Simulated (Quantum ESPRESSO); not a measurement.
# How volume moves the moments of MnGaGe, part 2 of 2

Wanted: the trend of the moments of MnGaGe with volume.

Quantum ESPRESSO 7.5; PBE; plane waves with GBRV 1.5 PBE potentials, no spin-orbit coupling.

So far, absolute magnetization (μB): step 2 (volume 0.92, ferro ++) 4.05; step 3 (volume 0.92, antiferro +-) 4.95; step 5 (volume 1.08, ferro ++) 5.64.

## 6. A faulty input

One input was spoiled on purpose, to see how the program answers.

Input file pw.in:

```
&CONTROL
  calculation = 'scf'
  prefix = 'pwscf'
  outdir = './tmp'
  pseudo_dir = './pseudo'
  disk_io = 'nowf'
  tprnfor = .true.
  tstress = .true.
/
&SYSTEM
  ibrav = 0
  nat = 6
  ntyp = 3
  ecutwfc = 40
  ecutrho = 280
  nbnd = 64
  occupations = 'smearing'
  smearing = 'fd'
  degauss = 0.00367493
  starting_magnetization(1) = 0.2333
  starting_magnetization(2) = 0
  starting_magnetization(3) = 0
/
&ELECTRONS
  conv_thr = 1.2d-08
  electron_maxstep = 60
  mixing_beta = 0.3
/
ATOMIC_SPECIES
Mn     54.9380 mn_pbe_v1.5.uspp.F.UPF
Ga     69.7230 ga_pbe_v1.4.uspp.F.UPF
Ge     72.6300 ge_pbe_v1.4.uspp.F.UPF
CELL_PARAMETERS angstrom
   3.9459570000    0.0000000000    0.0000000000
   0.0000000000    3.9459570000    0.0000000000
   0.0000000000    0.0000000000    5.9108820000
ATOMIC_POSITIONS crystal
Mn      0.0000000000    0.0000000000    0.0000000000
Mn      0.5000000000    0.5000000000    0.0000000000
Ga      0.0000000000    0.5000000000    0.7037730000
Ga      0.5000000000    0.0000000000    0.2962270000
Ge      0.0000000000    0.5000000000    0.2809470000
Ge      0.5000000000    0.0000000000    0.7190530000
K_POINTS automatic
8 8 8 0 0 0
```

Started as:

```sh
$ OMP_NUM_THREADS=1 mpirun -n 4 pw.x -nk 4 -in pw.in > pw.out
```

Output:

```text
[banner, memory and clock lines left out]
Program PWSCF v.7.5 starts

     Message from routine setup:
     using ibrav=0 with symmetry is DISCOURAGED, use correct ibrav instead

     bravais-lattice index     =            0
     lattice parameter (alat)  =       7.4568  a.u.
     unit-cell volume          =     621.0886 (a.u.)^3
     number of atoms/cell      =            6
     number of atomic types    =            3
     number of electrons       =        96.00
     number of Kohn-Sham states=           64
     kinetic-energy cutoff     =      40.0000  Ry
     charge density cutoff     =     280.0000  Ry
     scf convergence threshold =      1.2E-08
     mixing beta               =       0.3000
     number of iterations used =            8  plain     mixing
     Exchange-correlation=  SLA  PW   PBX  PBC
                           (   1   4   3   4   0   0   0)

     [... lines left out ...]
     PseudoPot. # 1 for Mn read from file:
     mn_pbe_v1.5.uspp.F.UPF
     Pseudo is Ultrasoft + core correction, Zval = 15.0

     PseudoPot. # 2 for Ga read from file:
     ga_pbe_v1.4.uspp.F.UPF
     Pseudo is Ultrasoft + core correction, Zval = 19.0

     PseudoPot. # 3 for Ge read from file:
     ge_pbe_v1.4.uspp.F.UPF
     Pseudo is Ultrasoft + core correction, Zval = 14.0

     atomic species   valence    mass     pseudopotential
     Mn               15.00    54.93800     Mn( 1.00)
     Ga               19.00    69.72300     Ga( 1.00)
     Ge               14.00    72.63000     Ge( 1.00)

     16 Sym. Ops., with inversion, found ( 8 have fractional translation)

   Cartesian axes

     site n.     atom                  positions (alat units)
         1        Mn     tau(   1) = (   0.0000000   0.0000000   0.0000000  )
         2        Mn     tau(   2) = (   0.5000000   0.5000000   0.0000000  )
         3        Ga     tau(   3) = (   0.0000000   0.5000000   1.0542231  )
         4        Ga     tau(   4) = (   0.5000000   0.0000000   0.4437359  )
         5        Ge     tau(   5) = (   0.0000000   0.5000000   0.4208471  )
         6        Ge     tau(   6) = (   0.5000000   0.0000000   1.0771119  )

     number of k points=    75  Fermi-Dirac smearing, width (Ry)=  0.0037

     Dense  grid:    49175 G-vectors     FFT dimensions: (  40,  40,  60)

     Smooth grid:    21201 G-vectors     FFT dimensions: (  32,  32,  45)

     Check: negative core charge=   -0.000027

     Initial potential from superposition of free atoms

     starting charge      92.9981, renormalised to      96.0000
     Starting wfcs are   68 randomized atomic wfcs

     Self-consistent Calculation

     iteration #  1     ecut=    40.00 Ry     beta= 0.30
     Davidson diagonalization with overlap
     ethr =  1.00E-02,  avg # of iterations =  4.6

     total energy              =   -1679.10897218 Ry
     estimated scf accuracy    <       7.30534384 Ry

     [... further iterations left out ...]

     iteration # 12     ecut=    40.00 Ry     beta= 0.30
     Davidson diagonalization with overlap
     ethr =  1.22E-10,  avg # of iterations =  2.1

     End of self-consistent calculation

     [... lines left out ...]
     the Fermi energy is    13.8490 ev

!    total energy              =   -1680.38618199 Ry
     estimated scf accuracy    <          3.5E-09 Ry
     smearing contrib. (-TS)   =      -0.00544330 Ry
     internal energy E=F+TS    =   -1680.38073869 Ry

     The total energy is F=E-TS. E is the sum of the following terms:
     one-electron contribution =   -1093.51782553 Ry
     hartree contribution      =     610.32278908 Ry
     xc contribution           =    -266.87689183 Ry
     ewald contribution        =    -930.30881041 Ry

     convergence has been achieved in  12 iterations

     Forces acting on atoms (cartesian axes, Ry/au):

     atom    1 type  1   force =     0.00000000    0.00000000    0.00000000
     atom    2 type  1   force =     0.00000000    0.00000000    0.00000000
     atom    3 type  2   force =     0.00000000    0.00000000    0.03656022
     atom    4 type  2   force =     0.00000000    0.00000000   -0.03656022
     atom    5 type  3   force =     0.00000000    0.00000000   -0.05152878
     atom    6 type  3   force =     0.00000000    0.00000000    0.05152878

     Total force =     0.089352     Total SCF correction =     0.000331

     Computing stress (Cartesian axis) and pressure

          total   stress  (Ry/bohr**3)                   (kbar)     P=      -57.42
  -0.00021593   0.00000000   0.00000000          -31.76        0.00        0.00
   0.00000000  -0.00021593   0.00000000            0.00      -31.76        0.00
   0.00000000   0.00000000  -0.00073908            0.00        0.00     -108.72
```

Run time: 91 s. Hardware: 4 MPI ranks of Intel Xeon at 2.70GHz, shared host; peak memory 0.65 GiB.

The run converged, but its input is faulty, so its numbers are not to be trusted.

The fault in the input: starting_magnetization without nspin.

## 7. Trends

The runs not shown differ from these in the moved quantity alone.

States, by row:

```tsv
volume	ferro ++	antiferro +-	no spin polarisation
0.92	ferromagnetic	antiferromagnetic	non-magnetic
0.96	ferromagnetic	antiferromagnetic	non-magnetic
1	ferromagnetic	antiferromagnetic	non-magnetic
1.04	ferromagnetic	antiferromagnetic	non-magnetic
1.08	ferromagnetic	antiferromagnetic	non-magnetic
```

The largest site moment by volume:

```tsv
volume (factor)	ferro ++ (μB)	antiferro +- (μB)
0.9200	1.80	2.18
0.9600	2.06	2.41
1.0000	2.27	2.61
1.0400	2.39	2.79
1.0800	2.50	2.95
```

The energy less that of the parallel start by volume; values in meV a seeded atom:

```tsv
volume (factor)	antiferro +-	no spin polarisation
0.9200	150	308
0.9600	114	351
1.0000	82.0	408
1.0400	48.2	468
1.0800	11.7	529
```

The energy over the lowest by volume; values in meV an atom:

```tsv
volume (factor)	ferro ++	antiferro +-	no spin polarisation
0.9200	31.5	81.4	134
0.9600	7.21	45.3	124
1.0000	0	27.3	136
1.0400	7.73	23.8	164
1.0800	27.8	31.7	204
```

## 8. What came out

```yaml
moment_parallel_start: 1.80 to 2.50 μB
states_met_from_these_starts: antiferromagnetic and ferromagnetic
```

**Reading.** The moment of the parallel start goes from 1.80 μB at 0.92 to 2.50 μB at 1.08. The net moment of the cell goes from 3.52 to 4.72 μB. The radius of the spheres follows the nearest distance, so part of the change of the site moments is the spheres'. The largest moment of the start antiferro +- lies between 2.18 and 2.95 μB. The start antiferro +- lies over the parallel one at every finished point, by 11.7 to 150 meV a seeded atom.

[Logs and program files are shortened in this print: banners, set-up blocks, solver, clock and traceback lines can be left out without a mark of their own.]

[Logs are printed without paths, hosts, clocks, repeated set-up lines and the standing remarks that a program may print on its own settings, such as how far it seeks lower states.]

[Hosts, paths, dates, database ids (printed as entryN), source tags and the programs' standing remarks are cut or masked in the printed files.]

[Where a cell is said to come from a database of computed structures, the database is the Materials Project.]
